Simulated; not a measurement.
**Optical response of BeSe**

What colour and refractive index does BeSe have at this level of theory? The cell comes from an older database entry, whose edges can differ from later determinations, mostly by under a per cent.

Main program and level: unnamed code; DFT, PBE, plane-wave PAW, default files, scalar-relativistic, independent-particle optical response without local fields.

The database entry behind the starting cell differs from later determinations by our own check (about 1.3 % short), so it need not match the best structure at ambient conditions.

## Step 1: Set-up

The structure is cubic, space group F-43m (No. 216). The conventional cell has a = 5.070 Å, b = 5.070 Å, c = 5.070 Å, α = 90.00°, β = 90.00°, γ = 90.00°. Nearest to Se lie 4 Be at 2.20 Å. Be has 4 Se at 2.20 Å nearest. Farther neighbours and most contacts between anions are not listed.

## Step 2: Ground state and bands

The self-consistent density comes first; it also tells whether there is a gap, which decides the occupations and the need for a Drude term.

This step: DFT, PBE, plane-wave PAW, default files, scalar-relativistic, ground state.

input.yaml

```yaml
crystal:
  lattice:
    - [0.0, 2.535, 2.535]
    - [2.535, 0.0, 2.535]
    - [2.535, 2.535, 0.0]
  atoms:
    - { symbol: Se, position: [0.75, 0.75, 0.75] }
    - { symbol: Be, position: [0.0, 0.0, 0.0] }
kpoints:
  mp_grid: { grid: [8, 8, 8] }
  band_path:
    path:
      - [[0.0, 0.0, 0.0], [0.5, 0.0, 0.5], [0.5, 0.25, 0.75], [0.375, 0.375, 0.75], [0.0, 0.0, 0.0], [0.5, 0.5, 0.5], [0.625, 0.25, 0.625], [0.5, 0.25, 0.75], [0.5, 0.5, 0.5], [0.375, 0.375, 0.75]]
      - [[0.625, 0.25, 0.625], [0.5, 0.0, 0.5]]
    npoints: 5
scf:
  occupations: { method: fermi_dirac, width: 0.05 }
  n_extra_bands: 6
hamiltonian:
  xc: pbe
  pseudopotentials: { kind: paw }
output:
  forces: true
  stress: true
  populations: true
  write_bands: true
```

Command:

```bash
dft run input.yaml --threads 4 --pin off --max-ram 8192MiB --backend cpu --events-out ev --progress --plain --runs-dir out
```

Numbers of over 12 decimals in the logs are rounded to 6 here.

The log of the run:

```text
scf.n_extra_bands = 6 over 9 filled bands (N_el = 18.0): the run solves 15 bands
Engine: dft, x86_64-unknown-linux-gnu
Pseudopotentials: kind: paw
Pseudopotential: Se, paw, valence charge 16, recommended cutoff 420 eV (normal), Se.paw
Pseudopotential: Be, paw, valence charge 2, recommended cutoff 420 eV (normal), Be.paw
Functional definition: PBE
  parameter kappa = 0.804
  parameter beta = 0.066725
  exchange = pbe_x(kappa = kappa, mu = beta*pi^2/3)
  correlation = pbe_c(beta = beta)
Crystal: 2 atoms, lattice volume = 32.581 Å³
Basis set: ecut = 420 eV, 609 PW (Γ), exchange–correlation on 48×48×48 points (8 copies of the dense FFT grid, shifted against one another)
Bands: 15, of which v1, the nominal top of the filled ones, is band 9 counted from 1 (8 counted from 0)
Symmetry: 24 space group operations
Space group: F-43m (ITA 216), of the structure as read, at distance tolerance 3.2e-5 Å
k-points: 29 of 512 (time reversal used)
Non-local potential: Se, projectors of the file, l = 0: 2, l = 1: 2, l = 2: 3, l = 3: 1
Non-local potential: Be, projectors of the file, l = 0: 2, l = 1: 2, l = 2: 1
PAW form: soft (Blöchl's): semilocal exchange-correlation on the pseudo side does not see the compensation charge
PAW one-centre angular grid: Se, 590 points (default); XC on 64 Gauss nodes
PAW one-centre angular grid: Be, 110 points (default); XC on 64 Gauss nodes
Initial density: superposition of atomic densities (neutral atoms: chi_scale 0, normalization atom), corrected by the library's trained network
Initial wavefunctions: pseudopotential atomic-orbital guess
Functional: x = pbe(κ = 0.804, μ = 0.219515), c = pbe(β = 0.066725)
SCF iter   1: F=—  HF=-5563.403495 eV  |F-HF|=—  |Δ(HF+E_count)|=         —  Δρ=5.18e-4  dr2=6.05e-5  ethr=1.77e-3  ⟨swp⟩=6.0  Hψ=2550  notcnv=0
preconditioner: auto → none  [insulator: Δε(μ)=2.533 eV  Ē_g=14.339 eV  σ=0.050 eV  W_gap=1.00  n_scr=8 (ndim 8)  ℏωp=18.4 eV  f_vac=0.008  D(μ)=0.00/eV (n_scr^D=0)  ε∞_Penn≈2.6]
SCF iter   2: F=—  HF=-5563.403505 eV  |F-HF|=—  |Δ(HF+E_count)|=   9.29e-6  Δρ=3.80e-4  dr2=5.27e-5  ethr=3.36e-7  ⟨swp⟩=2.0  Hψ=923  notcnv=0  defer=4
SCF iter   3: F=—  HF=-5563.403505 eV  |F-HF|=—  |Δ(HF+E_count)|=   6.74e-8  Δρ=1.19e-4  dr2=1.40e-6  ethr=2.93e-7  ⟨swp⟩=2.8  Hψ=645  notcnv=0  defer=4
SCF iter   4: F=—  HF=-5563.403513 eV  |F-HF|=—  |Δ(HF+E_count)|=   8.34e-6  Δρ=5.59e-5  dr2=8.35e-7  ethr=7.80e-9  ⟨swp⟩=2.0  Hψ=501  notcnv=0  defer=4
SCF iter   5: F=—  HF=-5563.403514 eV  |F-HF|=—  |Δ(HF+E_count)|=   8.84e-7  Δρ=1.85e-5  dr2=1.51e-7  ethr=4.64e-9  ⟨swp⟩=2.1  Hψ=494  notcnv=0  defer=4
SCF iter   6: F=-5563.403514 eV  HF=-5563.403514 eV  |F-HF|=1.88e-8  |Δ(HF+E_count)|=   4.29e-8  Δρ=5.98e-6  dr2=1.76e-8  ethr=5.56e-10  ⟨swp⟩=6.7  Hψ=1902  notcnv=0
SCF 1 converged in 6 iterations: F = -5563.403514 eV  dr2 = 1.76e-8
  greatest PAW one-centre occupation: 1.000 electrons in one spin orbital (limit 2), on the Se atom at site 0 (counted from 0), in its partial waves of l = 2
NSCF: frozen V_eff on 52 k-points
SCF converged after 6 iterations
Free energy (F): -5563.403514 eV
Harris-Foulkes:  -5563.403514 eV  (|F-HF|=1.88e-8)
Internal energy: -5563.403514 eV  (E = F + TS)
E sigma→0 (E₀):  -5563.403514 eV
Fermi energy:    8.826974 eV
--- Per-component energies (eV) ---
  E_band       = -374.909453
  E_kinetic    = 140.663438
  E_local      = -2480.484538  (includes V_loc(G=0)·N_el)
  E_nonlocal   = -591.928768
  E_hartree    = 1229.029071
  E_xc         = -124.713249
  E_vxc        = -120.014665  (∫ρ·V_xc dr)
  E_paw        = -1970.254193  (= ΣΔE_a)
  E_vpaw       = 218.803685  (= ΣTr[D̂ρ^β])
  E_aug_tail   = -0.000582  (compensation charges beyond the density's cutoff)
  E_ewald      = -1765.714693
  E_smearing   = -0.000000  (= −TS)
  E_closure    = 0.000000  (closes the sum)
  Σ components = -5563.403514   (vs F -5563.403514, Δ=0.00e0)
--- Forces (eV/Å), atoms counted from 1 ---
  atom   1  Se     0.00000000     0.00000000    -0.00000000
  atom   2  Be    -0.00000000     0.00000000     0.00000000
  max |Σ_I F_I| component: 3.97e-16 eV/Å
--- Stress (GPa, compression-positive) ---
        5.363234      -0.000000      -0.000000
        0.000000       5.363234       0.000000
        0.000000       0.000000       5.363234
  P = ⅓ Tr σ = 5.3632 GPa (53.632 kbar)
--- Band table (eV; the first three rows and the last of 29) ---
  k-point 0: bands = [... 5 lower, -6.5332, 7.5573, 7.5573, 7.5573, 12.2522, 12.5712, 12.5712, 12.5712, ... 2 higher]
  k-point 1: bands = [... 5 lower, -6.3696, 6.1921, 7.3308, 7.3308, 12.2837, 12.9413, 12.9413, 13.9370, ... 2 higher]
  k-point 2: bands = [... 5 lower, -5.9222, 4.0054, 6.8904, 6.8904, 12.1859, 13.5084, 13.5084, 16.1998, ... 2 higher]
  k-point 28: bands = [... 5 lower, -4.5382, 2.9728, 3.5209, 4.0552, 13.7535, 14.8455, 14.9483, 15.8374, ... 2 higher]
--- Löwdin populations: 2 sites ---
  site symbol       q [e]
     0     Se     17.0638
     1     Be      0.6018
  spilling = 0.018577 (of n_electrons = 18.000000)
```

It took 4.1 s on 4 threads of AMD EPYC (Zen 3), shared host; peak memory 0.34 GiB; 6.8 s of CPU time.

This step gave:

- free energy: -5563.4035 eV
- Fermi energy: 8.827 eV
- gap by band count: 2.535 eV
- electrons: 18
- symmetry operations: 24
- pressure: 5.363 GPa
- gap on the k-mesh: 2.535 eV
- volume: 32.58 Å³
- gap on the path: 2.535 eV
- least direct gap on the path: 4.695 eV

There is a gap, 2.54 eV on the path, so no carriers' term is needed. The cell is left with a pressure of 5.4 GPa, as it stands unrelaxed at this level.

The electronic bands at the labelled points (eV, zero at the Fermi level; v1 is the highest filled band, c1 the lowest empty one):

| point | v3 | v2 | v1 | c1 | c2 | c3 | c4 |
| --- | --- | --- | --- | --- | --- | --- | --- |
| Γ | -1.27 | -1.27 | -1.27 | 3.42 | 3.74 | 3.74 | 3.74 |
| 0.60 of the way | -5.00 | -3.39 | -3.39 | 2.13 | 4.00 | 7.87 | 7.87 |
| X | -6.58 | -4.08 | -4.08 | 1.27 | 2.92 | 10.81 | 10.81 |
| 0.60 of the way | -6.24 | -4.77 | -4.56 | 3.00 | 4.41 | 8.33 | 8.99 |
| W | -5.85 | -5.31 | -4.77 | 4.93 | 6.02 | 6.12 | 7.01 |
| 0.60 of the way | -6.06 | -5.46 | -3.99 | 3.09 | 5.72 | 7.67 | 8.48 |
| K | -6.12 | -5.53 | -3.62 | 2.45 | 5.64 | 8.67 | 9.11 |
| 0.60 of the way | -4.29 | -2.96 | -1.67 | 4.05 | 4.51 | 4.99 | 6.51 |
| Γ | -1.27 | -1.27 | -1.27 | 3.42 | 3.74 | 3.74 | 3.74 |
| 0.60 of the way | -5.61 | -2.10 | -2.10 | 3.32 | 4.78 | 4.78 | 8.09 |
| L | -7.26 | -2.41 | -2.41 | 3.23 | 4.72 | 4.72 | 8.86 |
| 0.60 of the way | -6.70 | -4.49 | -3.10 | 3.18 | 6.41 | 6.66 | 8.01 |
| U | -6.12 | -5.53 | -3.62 | 2.45 | 5.64 | 8.67 | 9.11 |
| 0.40 of the way | -6.06 | -5.46 | -3.99 | 3.09 | 5.72 | 7.67 | 8.48 |
| W | -5.85 | -5.31 | -4.77 | 4.93 | 6.02 | 6.12 | 7.01 |
| 0.60 of the way | -6.92 | -3.79 | -2.97 | 4.10 | 4.45 | 6.41 | 8.93 |
| L | -7.26 | -2.41 | -2.41 | 3.23 | 4.72 | 4.72 | 8.86 |
| 0.40 of the way | -7.00 | -3.57 | -2.77 | 3.59 | 5.15 | 5.66 | 8.93 |
| K | -6.12 | -5.53 | -3.62 | 2.45 | 5.64 | 8.67 | 9.11 |
| jump to U | -6.12 | -5.53 | -3.62 | 2.45 | 5.64 | 8.67 | 9.11 |
| 0.40 of the way | -6.40 | -4.83 | -3.91 | 1.92 | 3.89 | 9.85 | 10.04 |
| X | -6.58 | -4.08 | -4.08 | 1.27 | 2.92 | 10.81 | 10.81 |

The electronic bands as a text plot (rows in eV, shown from -7.3 to 7.3 only):

```
    7.0 |            + +  ++++                +   ++        +
    6.4 |             +       ++     +       +   ++  ++    +
    5.8 |   +         ++++  ++              +  ++++       +  +
    5.1 |   +        +        +++          ++     ++   + ++
    4.5 | ++        + +       ++   +++++++++     + +++++++    +
    3.9 |+   ++      + +    +++++++++                ++
    3.3 |+++   ++ ++      ++    ++++++++++++++  +      +++++   +
    2.7 |   +    +  +   ++                    ++            ++  +
    2.1 |    ++    +                                          +
    1.5 |      ++++                                            ++
    0.9 |
    0.3 |
   -0.3 |
   -0.9 |
   -1.5 |***                  ********
   -2.1 | **                **     ** *****             *
   -2.7 |   *             **  ***          **        *** **
   -3.3 |   ***          *                  ****    *     ****
   -3.9 |      ****     *   **       *          *    **       ***
   -4.5 |          *****      **             *   ****      *   *
   -5.1 |    **      ***  **                  *  ***        * *
   -5.7 |            *****  **        **       ****          *
   -6.3 |      ******   ****                  ***  **       *****
   -7.0 |                               ******       *******
         Γ       X    W  K        Γ      L     U  W     L   K|U X
```

## Step 3: Spectrum

The spectrum is a sum over vertical transitions between filled and empty bands at the fixed density, so many empty bands are needed.

This step: DFT, PBE, plane-wave PAW, default files, scalar-relativistic, independent-particle optical response without local fields.

input.yaml, the sections that differ from step 2:

```yaml
kpoints:
  mp_grid: { grid: [8, 8, 8] }
scf:
  occupations: { method: fixed }
output:
  optics:
    e_range: [0, 14]
    de: 0.05
    sigma: 0.1
    nscf_kmesh: { grid: [8, 8, 8] }
    bands: { spectra_wanted_up_to: 14 }
# crystal, hamiltonian: as in step 2
```

The log of the run:

```text
[...]
Crystal: 2 atoms, lattice volume = 32.581 Å³
Basis set: ecut = 420 eV, 609 PW (Γ)
Bands: 13, of which v1, the nominal top of the filled ones, is band 9 counted from 1 (8 counted from 0)
Symmetry: 24 space group operations
[...]
k-points: 29 of 512 (time reversal used)
[...]
SCF iter   1: F=—  HF=-5563.403468 eV  |F-HF|=—  |Δ(HF+E_count)|=         —  Δρ=5.00e-4  dr2=5.41e-5  ethr=1.77e-3  ⟨swp⟩=5.0  Hψ=1989  notcnv=0  defer=44
[...]
SCF iter   7: F=-5563.403486 eV  HF=-5563.403486 eV  |F-HF|=5.46e-12  |Δ(HF+E_count)|=  1.33e-10  Δρ=1.27e-7  dr2=7.69e-12  ethr=1.00e-12  ⟨swp⟩=3.1  Hψ=1635  notcnv=0
SCF 1 converged in 7 iterations: F = -5563.403486 eV  dr2 = 7.69e-12
[...]
NSCF: frozen V_eff on 29 k-points
output.optics: what the bands over the 21 summed would add to eps1, eps2 and the energy-loss function is held between a lower and an upper bound (5 Lanczos steps). eps1, eps2 and their loss function (loss_summed_bands) are given on every row as the summed bands alone make them. Along an axis, on a row where the two bounds hold the loss function to about 1 % of the greater of itself and 0.5 % of |1/eps|, its cell (loss_completed) is given, with the completed eps1 and eps2 that it is formed of (a cell that is left empty reads nan in the table and null in the record). The two bounds hold it so along every axis on all 281 rows up to 14.000 eV. [rest of the remark cut]
SCF converged after 7 iterations
Free energy (F): -5563.403486 eV
[...]
Internal energy: -5563.403486 eV  (E = F + TS)
E sigma→0 (E₀):  -5563.403486 eV
Fermi energy:    7.557423 eV
[...]
--- Band table (eV; the first three rows and the last of 29) ---
  k-point 0: bands = [... 5 lower, -6.5331, 7.5574, 7.5574, 7.5574, 12.2522, 12.5712, 12.5712, 12.5712]
  k-point 1: bands = [... 5 lower, -6.3695, 6.1921, 7.3309, 7.3309, 12.2837, 12.9413, 12.9413, 13.9371]
  k-point 2: bands = [... 5 lower, -5.9221, 4.0055, 6.8904, 6.8904, 12.1859, 13.5084, 13.5084, 16.1998]
  k-point 28: bands = [... 5 lower, -4.5381, 2.9728, 3.5209, 4.0552, 13.7535, 14.8454, 14.9483, 15.8374]
```

Run time: 11 s. Hardware: 4 threads; peak memory 0.55 GiB; 28 s of CPU time.

Numbers from this step:

* electronic dielectric constant ε∞, mean over x, y and z (by symmetry where fewer were run): 6.523
* absorption onset, first axis (α over 10⁴ cm⁻¹, or the direct gap if that lies higher): 4.695 eV
* main peak of Im epsilon, first axis: 6.328 eV
* least direct gap on the mesh: 4.695 eV
* bands summed: 21
* spectra valid up to: 22.15 eV
* program's estimate of the k-sum error in Im epsilon: 0.28 %
* electrons in the f-sum: 8.032

Im ε, any direction against photon energy; read off at these points:

| photon energy (eV) | Im ε, any direction |
| --- | --- |
| 4.50 | 8.5e-4 |
| 5.00 | 3.61 |
| 5.50 | 12.7 |
| 6.00 | 19.0 |
| 6.35 | 29.9 |
| 6.50 | 20.3 |
| 7.00 | 12.7 |
| 7.15 | 14.6 |
| 7.50 | 11.0 |
| 8.00 | 7.96 |
| 8.50 | 5.94 |
| 9.00 | 4.41 |
| 9.50 | 3.37 |
| 10.00 | 2.59 |
| 10.50 | 2.01 |
| 11.00 | 2.16 |
| 11.50 | 1.73 |
| 12.00 | 1.46 |
| 12.50 | 1.41 |
| 13.00 | 1.19 |
| 13.50 | 0.983 |
| 14.00 | 0.867 |

Re ε, any direction against photon energy:

| photon energy (eV) | Re ε, any direction |
| --- | --- |
| 0.0 | 6.52 |
| 0.5 | 6.55 |
| 1.0 | 6.65 |
| 1.5 | 6.82 |
| 2.0 | 7.07 |
| 2.5 | 7.44 |
| 3.0 | 7.97 |
| 3.5 | 8.75 |
| 4.0 | 9.99 |
| 4.5 | 12.4 |
| 5.0 | 17.1 |
| 5.5 | 19.4 |
| 6.0 | 14.0 |
| 6.5 | -6.52 |
| 7.0 | -0.718 |
| 7.5 | -4.43 |
| 8.0 | -5.28 |
| 8.5 | -4.90 |
| 9.0 | -4.27 |
| 9.5 | -3.70 |
| 10.0 | -3.11 |
| 10.5 | -2.32 |
| 11.0 | -2.21 |
| 11.5 | -1.94 |
| 12.0 | -1.68 |
| 12.5 | -1.45 |
| 13.0 | -1.37 |
| 13.5 | -1.18 |
| 14.0 | -0.994 |

The reflectivity at normal incidence, any direction has structure finer than the step of the table below, so its rows give means over 0.5 eV, whole bins alone (the curve runs from 0 to 14 eV). Peaks (eV: height): 6.45: 61.5, 9.65: 57.6, 11.25: 52.4.

Reflectivity at normal incidence, any direction against photon energy; means over each step:

| photon energy (eV) | reflectivity at normal incidence, any direction (%) |
| --- | --- |
| 0.5 | 19.2 |
| 1.0 | 19.5 |
| 1.5 | 19.9 |
| 2.0 | 20.6 |
| 2.5 | 21.5 |
| 3.0 | 22.8 |
| 3.5 | 24.5 |
| 4.0 | 27.0 |
| 4.5 | 31.4 |
| 5.0 | 37.9 |
| 5.5 | 44.1 |
| 6.0 | 48.7 |
| 6.5 | 58.3 |
| 7.0 | 50.5 |
| 7.5 | 54.4 |
| 8.0 | 56.6 |
| 8.5 | 57.2 |
| 9.0 | 57.5 |
| 9.5 | 57.6 |
| 10.0 | 57.2 |
| 10.5 | 52.5 |
| 11.0 | 50.8 |
| 11.5 | 51.7 |
| 12.0 | 50.6 |
| 12.5 | 48.0 |
| 13.0 | 49.8 |
| 13.5 | 50.0 |

Values under 1 per cm are given as 1. Absorption coefficient, any direction against photon energy:

photon energy (eV), log10 absorption coefficient, any direction (1/cm) and a bar:
```
    0.000        0.0 
    0.500        0.0 
    1.000        0.0 
    1.500        0.0 
    2.000        0.0 
    2.500        0.0 
    3.000        0.0 
    3.500        0.0 
    4.000        0.0 
    4.500        1.7 ########
    5.000        5.3 #########################
    5.500        5.9 ############################
    6.000        6.1 #############################
    6.500        6.4 ##############################
    7.000        6.3 #############################
    7.500        6.3 ##############################
    8.000        6.3 ##############################
    8.500        6.3 ##############################
    9.000        6.3 ##############################
    9.500        6.3 ##############################
   10.000        6.3 #############################
   10.500        6.2 #############################
   11.000        6.3 #############################
   11.500        6.2 #############################
   12.000        6.2 #############################
   12.500        6.2 #############################
   13.000        6.2 #############################
   13.500        6.2 #############################
   14.000        6.2 #############################
```

Table of loss function −Im 1/ε at q → 0, any direction by energy loss; read off at these points:

| energy loss (eV) | loss function −Im 1/ε at q → 0, any direction |
| --- | --- |
| 4.5 | 5.5e-6 |
| 5.0 | 0.0118 |
| 5.5 | 0.0237 |
| 6.0 | 0.0340 |
| 6.5 | 0.0447 |
| 7.0 | 0.0785 |
| 7.5 | 0.0783 |
| 8.0 | 0.0872 |
| 8.5 | 0.100 |
| 9.0 | 0.117 |
| 9.5 | 0.134 |
| 10.0 | 0.158 |
| 10.5 | 0.213 |
| 11.0 | 0.226 |
| 11.5 | 0.256 |
| 12.0 | 0.295 |
| 12.5 | 0.345 |
| 13.0 | 0.360 |
| 13.5 | 0.417 |
| 14.0 | 0.498 |

From ε follow the optical constants at some laser and lamp lines:

| wavelength (nm) | n | k | R (%) | 1/α |
| --- | --- | --- | --- | --- |
| 1550 | 2.57 | 0.000 | 19.3 | over 1 mm |
| 1064 | 2.59 | 0.000 | 19.6 | over 1 mm |
| 633 | 2.65 | 0.000 | 20.5 | over 1 mm |
| 405 | 2.84 | 0.000 | 22.9 | over 1 mm |
| 308 | 3.17 | 0.000 | 27.1 | over 1 mm |
| 248 | 4.16 | 0.434 | 37.9 | 45 nm |
| 193 | 3.26 | 3.931 | 61.3 | 3.9 nm |

Rows near the edge hang on the gap, which this functional as a rule makes too small, and phonon-assisted absorption is left out.

A film 1 µm thick would pass 65 % of daylight and look colourless, dimmed by reflection in transmission (x = 0.315, y = 0.332).

The f-sum over the summed bands holds 8.0 of the cell's 18 electrons outside the frozen cores, 12 of which lie in bands more than 12 eV below the Fermi level, whose transitions come at higher energies. Up to 14 eV the strength has a mean oscillator energy of 7.2 eV, close to the main peak.

## Step 4: Results

```json
{
  "gap on the path": "2.54 eV",
  "least direct gap on the path": "4.69 eV",
  "electronic dielectric constant ε∞, mean over x, y and z (by symmetry where fewer were run) (independent particles)": "6.52",
  "absorption onset, first axis (α over 10⁴ cm⁻¹, or the direct gap if that lies higher)": "4.69 eV",
  "main peak of Im epsilon, first axis": "6.33 eV"
}
```

In words: At this level (PBE, independent particles) BeSe has ε∞ = 6.52 and n = 2.57 at 1550 nm; absorption sets in near 4.7 eV, and Im ε peaks at 6.3 eV. The gap is indirect (2.54 eV), so absorption without phonons can begin only at the direct gap of 4.69 eV. Lines 0.1 eV wide carry a tail of absorption under the direct gap, past the threshold already at 4.65 eV. Absorption passes 10⁴ cm⁻¹ from the direct gap on, 4.69 eV, in the ultraviolet, so the visible is passed, but for phonon-assisted absorption over the indirect gap, which is left out. Distinct maxima of Im ε, read by a parabola through the highest points, lie at 6.33 eV (30) and 7.13 eV (15). The f-sum over the summed bands holds 8.0 of the cell's 18 electrons outside the frozen cores, 12 of which lie in bands more than 12 eV below the Fermi level, whose transitions come at higher energies. Up to 14 eV the strength has a mean oscillator energy of 7.2 eV, close to the main peak. A film 1 µm thick would pass 65 % of daylight and look colourless, dimmed by reflection in transmission (x = 0.315, y = 0.332). Excitons and phonon-assisted transitions are missing, and so are local fields; PBE gaps are as a rule too small, which pulls the onset down and ε∞ up. In the base run ε includes the program's bounded estimate of what the bands above those summed add.

[Logs are printed without paths, hosts, clocks, repeated set-up lines and the standing remarks that a program may print on its own settings, such as how far it seeks lower states.]

[Hosts, paths, dates, database ids (printed as entryN), source tags and the programs' standing remarks are cut or masked in the printed files.]
